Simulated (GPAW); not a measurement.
Consider Nb2N (P-3m1).

```
Nb N
1.0
     3.15742    0.00000    0.00000
    -1.57871    2.73441    0.00000
     0.00000    0.00000    4.85669
Nb N
2 1
Direct
  0.33333 0.66667 0.74758
  0.66667 0.33333 0.25242
  0.00000 0.00000 0.50000
```

Absorber: atom 3, with 6 Nb at 2.18 Å (octahedral, site symmetry -3m). Method: GPAW, LDA, excited-electron core hole (neutral cell), 24-atom cell with 7.3 Å between holes, 3×3×3 k points, dipole transitions, Gaussian full width 0.9 eV up to 4 eV, rising linearly to 3.5 eV at 25 eV.

Question: What does the N K edge look like?

Main maxima up to 24 eV above the zero (height): 1.1 eV (2.88), 3.9 eV (1.78), 7.8 eV (0.75) and 10.5 eV (1.02). A K edge sees empty p states; the first features are N p mixed into the empty d states of the Nb neighbours, and the broad ones above probably into the cations' higher empty bands. The total-energy difference is 402.66 eV. One term is added: -7.76 eV, since the hole is spin-paired here and a spin-polarised one costs that much less in the free atom (computed apart). The photon energy is then 394.90 eV. The functional leaves an error in such absolute values: in the free atom LDA prices this hole 3.5 eV below PBE (computed apart), and PBE is itself good to a few eV.

The N K spectrum (energy from the lowest empty level; intensity scaled to a mean of 1 over the first 20 eV; polarised curves are means over the symmetry-equivalent atoms):

| E (eV) | isotropic | ε ⊥ c | ε ∥ c |
| --- | --- | --- | --- |
| -2.0 | 0.00 | 0.00 | 0.00 |
| -1.5 | 0.00 | 0.00 | 0.00 |
| -1.0 | 0.01 | 0.01 | 0.01 |
| -0.5 | 0.14 | 0.14 | 0.13 |
| 0.0 | 0.89 | 0.93 | 0.79 |
| 0.5 | 2.12 | 2.28 | 1.79 |
| 1.0 | 2.85 | 2.81 | 2.95 |
| 1.5 | 2.56 | 2.36 | 2.96 |
| 2.0 | 1.82 | 1.67 | 2.12 |
| 2.5 | 1.55 | 1.39 | 1.87 |
| 3.0 | 1.56 | 1.41 | 1.85 |
| 3.5 | 1.70 | 1.67 | 1.78 |
| 4.0 | 1.77 | 1.90 | 1.51 |
| 4.5 | 1.62 | 1.85 | 1.15 |
| 5.0 | 1.38 | 1.63 | 0.86 |
| 5.5 | 1.03 | 1.23 | 0.61 |
| 6.0 | 0.68 | 0.79 | 0.45 |
| 6.5 | 0.51 | 0.53 | 0.46 |
| 7.0 | 0.58 | 0.51 | 0.71 |
| 7.5 | 0.72 | 0.58 | 1.00 |
| 8.0 | 0.74 | 0.60 | 1.03 |
| 8.5 | 0.69 | 0.57 | 0.92 |
| 9.0 | 0.70 | 0.60 | 0.91 |
| 9.5 | 0.83 | 0.73 | 1.02 |
| 10.0 | 0.97 | 0.91 | 1.09 |
| 10.5 | 1.02 | 1.04 | 0.99 |
| 11.0 | 0.96 | 1.07 | 0.75 |
| 11.5 | 0.85 | 1.02 | 0.51 |
| 12.0 | 0.76 | 0.95 | 0.38 |
| 12.5 | 0.73 | 0.92 | 0.35 |
| 13.0 | 0.74 | 0.91 | 0.42 |
| 13.5 | 0.76 | 0.88 | 0.54 |
| 14.0 | 0.75 | 0.79 | 0.67 |
| 14.5 | 0.70 | 0.67 | 0.76 |
| 15.0 | 0.66 | 0.59 | 0.79 |
| 15.5 | 0.63 | 0.56 | 0.79 |
| 16.0 | 0.62 | 0.55 | 0.77 |
| 16.5 | 0.61 | 0.55 | 0.74 |
| 17.0 | 0.58 | 0.52 | 0.70 |
| 17.5 | 0.53 | 0.48 | 0.63 |
| 18.0 | 0.48 | 0.43 | 0.58 |
| 18.5 | 0.45 | 0.40 | 0.56 |
| 19.0 | 0.45 | 0.38 | 0.58 |
| 19.5 | 0.48 | 0.39 | 0.65 |
| 20.0 | 0.52 | 0.42 | 0.72 |
| 20.5 | 0.56 | 0.45 | 0.78 |
| 21.0 | 0.61 | 0.50 | 0.83 |
| 21.5 | 0.64 | 0.54 | 0.84 |
| 22.0 | 0.67 | 0.59 | 0.84 |
| 22.5 | 0.69 | 0.63 | 0.82 |
| 23.0 | 0.70 | 0.66 | 0.79 |
| 23.5 | 0.70 | 0.68 | 0.75 |
| 24.0 | 0.71 | 0.71 | 0.71 |
| 24.5 | 0.72 | 0.74 | 0.66 |
| 25.0 | 0.73 | 0.78 | 0.62 |
| 25.5 | 0.74 | 0.83 | 0.57 |
| 26.0 | 0.76 | 0.88 | 0.53 |
| 26.5 | 0.78 | 0.92 | 0.49 |
| 27.0 | 0.79 | 0.96 | 0.46 |
| 27.5 | 0.80 | 0.97 | 0.44 |
| 28.0 | 0.79 | 0.96 | 0.45 |
| 28.5 | 0.78 | 0.93 | 0.47 |
| 29.0 | 0.76 | 0.88 | 0.51 |
| 29.5 | 0.73 | 0.82 | 0.56 |
| 30.0 | 0.71 | 0.75 | 0.63 |
| 30.5 | 0.70 | 0.70 | 0.70 |
| 31.0 | 0.69 | 0.65 | 0.77 |
| 31.5 | 0.69 | 0.62 | 0.83 |
| 32.0 | 0.70 | 0.61 | 0.88 |

The mesh is coarse (0.33 Å⁻¹ between points), so small maxima may be mesh ripples. The structure is a computed Materials Project entry and may be a hypothetical form.

Wall times of the underlying runs (GPAW, LDA, Nb2N, cutoff 500 eV), all on 4 MPI ranks of Intel Xeon Platinum 8488C (Sapphire Rapids), shared host:

| run | atoms | k-mesh | spectrum's k-mesh | empty bands | core hole | wall time |
| --- | --- | --- | --- | --- | --- | --- |
| SCF | 3 | 9×9×5 | – | – | – | 14 s |
| core-level spectrum | 24 | 3×3×3 | 3×3×3 | 282 | XCH | 6.8 min |

[Banner, clock and machine lines of the logs are left out without a mark of their own.]

[Logs are printed without paths, hosts, clocks, repeated set-up lines and the standing remarks that a program may print on its own settings, such as how far it seeks lower states.]

[Hosts, paths, dates, database ids (printed as entryN), source tags and the programs' standing remarks are cut or masked in the printed files.]

[Lists of maxima count a maximum above −3 eV only where it reaches 4 % of the highest in the window and stands out from its surroundings by 2 % of it (1.5 % where it reaches 55 %); shoulders and weaker maxima are passed over, and of the rest the first, up to two pre-edge ones and the few strongest are named.]
